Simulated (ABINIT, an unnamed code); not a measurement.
# MoSe2 (P6_3/mmc): bands and cutoff in G0W0 with ABINIT, part 2 of 2

Aim: raise bands and screening cutoff together for MoSe2 (P6_3/mmc) and follow gap.

ABINIT 10.8.3; PBE and many-body steps on it, plane waves. Known limits of the many-body steps: not at the basis limit; no spin-orbit coupling; coarse k mesh.

So far. Step 3 (Screening, 3×3×1 mesh, 88 bands, screening to 59.9 eV): Local fields lower ε∞ by 9 %. On a Γ-centred mesh this coarse the value itself is usually too large, while a short band sum pulls it down. Step 4 (88 bands, 59.9 eV): The gap on the mesh goes from 0.89 eV to 1.42 eV, a correction of +0.53 eV.

The database entry behind the starting cell has ideal inner coordinates that were not refined, so it need not match the best structure at ambient conditions.

### 6. 148 bands, 114.3 eV

This step: G0W0 on PBE, plane waves, norm-conserving pseudopotentials.

File run.abi:

```
acell 3*1.0 Angstrom
rprim 
  3.287999999975 0.000000000006 0.000000000000
  -1.643999999993 2.847491527619 0.000000000000
  0.000000000000 0.000000000000 12.900000000000
ntypat 2
znucl 42 34
natom 6
typat 1 1 2 2 2 2
xred 
  0.333333333333 0.666666666667 0.250000000000
  0.666666666667 0.333333333333 0.750000000000
  0.333333333333 0.666666666667 0.625000000000
  0.666666666667 0.333333333333 0.125000000000
  0.333333333333 0.666666666667 0.875000000000
  0.666666666667 0.333333333333 0.375000000000
pp_dirpath "pseudos"
pseudos "Mo.upf, Se.upf"
ecut 48
ngkpt 3 3 1
nshiftk 1
shiftk 0 0 0
kptopt 1
chksymbreak 0
istwfk *1
occopt 1
irdwfk 1
optdriver 4
nband 148
gwcalctyp 0
ecutsigx 48
symsigma 1
nkptgw 2
kptgw 
  0.0000000000 0.0000000000 0.0000000000
  0.3333333333 0.3333333333 0.0000000000
bdgw 
  61 64
  61 64
ecuteps 4.2
irdscr 1
ppmodel 1
indata_prefix "in"
outdata_prefix "out"
tmpdata_prefix "tmp"
```

Launch:

```console
$ OMP_NUM_THREADS=1 mpirun -n 4 abinit run.abi > log
```

Numbers of over 12 decimals in the logs are rounded to 6 here.

The log of the run:

```text
.Version 10.8.3 of ABINIT. v10.8.2 released Aug 2026.

 Symmetries : space group P6_3/m m c (#194); Bravais hP (primitive hexag.)
[... echo of the input left out ...]
== DATASET  1 ==================================================================
-   mpi_nproc: 4, omp_nthreads: 1 (-1 if OMP is not activated)

--- !DatasetInfo
iteration_state: {dtset: 1, }
dimensions: {natom: 6, nkpt: 3, mband: 148, nsppol: 1, nspinor: 1, nspden: 1, mpw: 12966, }
cutoff_energies: {ecut:  48.0, pawecutdg:  -1.0, }
electrons: {nelect:   1.24000000E+02, charge:   0.00000000E+00, occopt:   1.00000000E+00, tsmear:   1.00000000E-02, }

 SIGMA: Calculation of the GW corrections

 Based on a program developped by R.W. Godby, V. Olevano, G. Onida, and L. Reining.
 Incorporated in ABINIT by V. Olevano, G.-M. Rignanese, and M. Torrent.
.Using double precision arithmetic ; gwpc =  8

[... cell and pseudopotentials left out ...]
--------------------------------------------------------------------------------

 ==== K-mesh for the wavefunctions ====
 Number of points in the irreducible wedge :     3
[... list of points left out ...]
 Together with 24 symmetry operations and time-reversal symmetry
 yields     9 points in the full Brillouin Zone.

 ==== Q-mesh for screening function ====
 Number of points in the irreducible wedge :     3
[... list of points left out ...]
 Together with 24 symmetry operations and time-reversal symmetry
 yields     9 points in the full Brillouin Zone.

 vcoul_init : cutoff-mode = AUXILIARY_FUNCTION
 q-points for optical limit:   1
     1)      0.000010    0.000020    0.000030
 setmesh: FFT mesh size selected  =    36x   36x  160
          total number of points  =       207360

 Number of electrons calculated from density =  124.0000; Expected =  124.0000
[...]
number of omega for Sigma on real axis              0
 max omega for Sigma on real axis  [eV]           0.00
 zcut for avoiding poles [eV]                     0.10

 EPSILON^-1 parameters (SCR file):
 dimension of the eps^-1 matrix on file            329
 dimension of the eps^-1 matrix used               329
 number of plane-waves for wavefunctions         12965
 number of bands                                   148
 number of q-points in IBZ                           3
 number of frequencies                               2
 number of real frequencies                          1
 number of imag frequencies                          1

 matrix elements of self-energy operator (all in [eV])

 Perturbative Calculation

--- !SelfEnergy_ee
iteration_state: {dtset: 1, }
kpoint     : [   0.000,    0.000,    0.000, ]
spin       : 1
KS_gap     :    2.414
QP_gap     :    2.901
Delta_QP_KS:    0.487
data: !SigmaeeData |
     Band     E0 <VxcDFT>   SigX SigC(E0)      Z dSigC/dE  Sig(E)    E-E0       E
       61   8.363 -14.845 -17.268   2.511   0.801  -0.248 -14.774   0.070   8.434
       62   9.239 -16.940 -17.760   1.441   0.785  -0.274 -16.453   0.487   9.726
       63  11.653 -16.438 -11.846  -3.369   0.796  -0.257 -15.465   0.974  12.627
[...]
--- !SelfEnergy_ee
iteration_state: {dtset: 1, }
kpoint     : [   0.333,    0.333,    0.000, ]
spin       : 1
KS_gap     :    1.376
QP_gap     :    1.958
Delta_QP_KS:    0.583
data: !SigmaeeData |
     Band     E0 <VxcDFT>   SigX SigC(E0)      Z dSigC/dE  Sig(E)    E-E0       E
[...]
63  10.132 -17.558 -12.754  -3.438   0.782  -0.279 -16.490   1.068  11.201
       64  10.132 -17.558 -12.754  -3.438   0.782  -0.279 -16.490   1.068  11.201

== END DATASET(S) ==============================================================
================================================================================

 -outvars: echo values of variables after computation  --------
           etotal      0.0000000000E+00
            nband         148
             nkpt           3
          spgroup         194
 [... the other variables as echoed above ...]

 Calculation completed.
```

Numbers from this step:

| Property | Result |
| --- | --- |
| G0W0 gap on the points computed | 1.475 eV |
| starting gap on the mesh | 0.8933 eV |
| k of the valence top | 0, 0, 0 |
| k of the conduction bottom | 0.3333, 0.3333, 0 |
| Z at the valence top | 0.785 |
| Z at the conduction bottom | 0.782 |
| least direct G0W0 gap on the computed points | 1.959 eV |

Against G0W0 in ABINIT (3×3×1 mesh, 88 bands, screening to 59.9 eV, Godby-Needs plasmon pole), the gap moves by +0.056 eV.

### 7. Screening, 3×3×1 mesh, 273 bands, screening to 174.2 eV

This step: RPA screening on PBE, plane waves, norm-conserving pseudopotentials.

Edit run.abi of step 6 so:

```diff
@@ -27,17 +27,8 @@
 irdwfk 1
-optdriver 4
-nband 148
-gwcalctyp 0
-ecutsigx 48
-symsigma 1
-nkptgw 2
-kptgw 
-  0.0000000000 0.0000000000 0.0000000000
-  0.3333333333 0.3333333333 0.0000000000
-bdgw 
-  61 64
-  61 64
-ecuteps 4.2
-irdscr 1
-ppmodel 1
+optdriver 3
+nband 273
+ecuteps 6.4
+inclvkb 2
+awtr 1
+symchi 1
 indata_prefix "in"
```

The log of the run:

```text
.Version 10.8.3 of ABINIT. v10.8.2 released Aug 2026.

 Symmetries : space group P6_3/m m c (#194); Bravais hP (primitive hexag.)
[... echo of the input left out ...]
== DATASET  1 ==================================================================
-   mpi_nproc: 4, omp_nthreads: 1 (-1 if OMP is not activated)

--- !DatasetInfo
iteration_state: {dtset: 1, }
dimensions: {natom: 6, nkpt: 3, mband: 273, nsppol: 1, nspinor: 1, nspden: 1, mpw: 12966, }
cutoff_energies: {ecut:  48.0, pawecutdg:  -1.0, }
[...]
--------------------------------------------------------------------------------
[... chi0 elements left out ...]
 For q-point:  0.000010 0.000020 0.000030
  dielectric constant =  18.5136
  dielectric constant without local fields =  21.0290

  Average fulfillment of the sum rule on Im[epsilon] for q-point    1 :     46.78  [%]
[... wings left out ...]
  q-point number  2        q = ( 0.333333, 0.000000, 0.000000) [r.l.u.]
--------------------------------------------------------------------------------
[... chi0 elements left out ...]
  Average fulfillment of the sum rule on Im[epsilon] for q-point    2 :     45.10  [%]

 [... 1 further q-points ...]
```

Numbers from this step:

- ε∞ with local fields, on this mesh, along the program's q direction: 18.51
- the same without local fields: 21.03
- plasma frequency: 37.62 eV
- plane waves in the screening matrix: 663

### 8. 273 bands, 174.2 eV

This step: G0W0 on PBE, plane waves, norm-conserving pseudopotentials.

Edit run.abi of step 7 so:

```diff
@@ -27,8 +27,17 @@
 irdwfk 1
-optdriver 3
+optdriver 4
 nband 273
+gwcalctyp 0
+ecutsigx 48
+symsigma 1
+nkptgw 2
+kptgw 
+  0.0000000000 0.0000000000 0.0000000000
+  0.3333333333 0.3333333333 0.0000000000
+bdgw 
+  61 64
+  61 64
 ecuteps 6.4
-inclvkb 2
-awtr 1
-symchi 1
+irdscr 1
+ppmodel 1
 indata_prefix "in"
```

The log of the run:

```text
.Version 10.8.3 of ABINIT. v10.8.2 released Aug 2026.

 Symmetries : space group P6_3/m m c (#194); Bravais hP (primitive hexag.)
[... echo of the input left out ...]
== DATASET  1 ==================================================================
-   mpi_nproc: 4, omp_nthreads: 1 (-1 if OMP is not activated)

--- !DatasetInfo
iteration_state: {dtset: 1, }
dimensions: {natom: 6, nkpt: 3, mband: 273, nsppol: 1, nspinor: 1, nspden: 1, mpw: 12966, }
cutoff_energies: {ecut:  48.0, pawecutdg:  -1.0, }
[...]
Band     E0 <VxcDFT>   SigX SigC(E0)      Z dSigC/dE  Sig(E)    E-E0       E
[...]
63  10.132 -17.558 -12.754  -4.033   0.776  -0.288 -16.959   0.599  10.731
       64  10.132 -17.558 -12.754  -4.033   0.776  -0.288 -16.959   0.599  10.731

== END DATASET(S) ==============================================================
================================================================================

 -outvars: echo values of variables after computation  --------
           etotal      0.0000000000E+00
            nband         273
             nkpt           3
          spgroup         194
 [... the other variables as echoed above ...]

 Calculation completed.
```

Numbers from this step:

```yaml
g0w0_gap_on_the_points_computed: 1.455 eV
starting_gap_on_the_mesh: 0.8933 eV
k_of_the_valence_top: 0, 0, 0
k_of_the_conduction_bottom: 0.3333, 0.3333, 0
least_direct_g0w0_gap_on_the_computed_points: 1.935 eV
```

Against G0W0 in ABINIT (3×3×1 mesh, 148 bands, screening to 114.3 eV, Godby-Needs plasmon pole), the gap moves by −0.020 eV.

### 9. The runs together

```csv
run,mesh,bands,screening cutoff (eV),DFT gap (eV),gap on the mesh (eV),direct (eV),ε∞ used
"88 bands, 59.9 eV",3×3×1,88,59.9,0.893,1.419,1.939,19.08
"148 bands, 114.3 eV",3×3×1,148,114.3,0.893,1.475,1.959,18.65
"273 bands, 174.2 eV",3×3×1,273,174.2,0.893,1.455,1.935,18.51
```

### 10. Summary of results

```
88 bands, 59.9 eV   : 1.419 eV
148 bands, 114.3 eV : 1.475 eV
273 bands, 174.2 eV : 1.455 eV
known limits        : not at the basis limit; no spin-orbit coupling; coarse k mesh
```

What this shows: From the first rung to the last the gap moves by +0.04 eV. The gap turns back along the series, so no limit is drawn from it. In the G0W0 runs levels were corrected at 2 k points alone, so a gap called «on the mesh» is the least over those, and an edge elsewhere would be missed. The 3×3×1 mesh is coarse for this cell, which bears on the long-range parts of exchange and screening. The many-body steps are scalar-relativistic: spin-orbit coupling is not in them.

[Paths, hosts, dates, memory and timing lines, banners, echoed tables and standing remarks are left out of the program output.]

[Logs are printed without paths, hosts, clocks, repeated set-up lines and the standing remarks that a program may print on its own settings, such as how far it seeks lower states.]

[Runs of the session that timed out or met a known fault of the program may be left out.]

[Hosts, paths, dates, database ids (printed as entryN), source tags and the programs' standing remarks are cut or masked in the printed files.]

[G0W0 gaps are taken among the corrected bands and points alone; a level outside them can change the order at an edge.]

[Where the unnamed code stands beside ABINIT at settings called matched, ABINIT's density can come from a denser mesh and the files from another edition; pairs whose starting gaps differed by over 0.03 eV were left out, so agreement reads better than it is.]
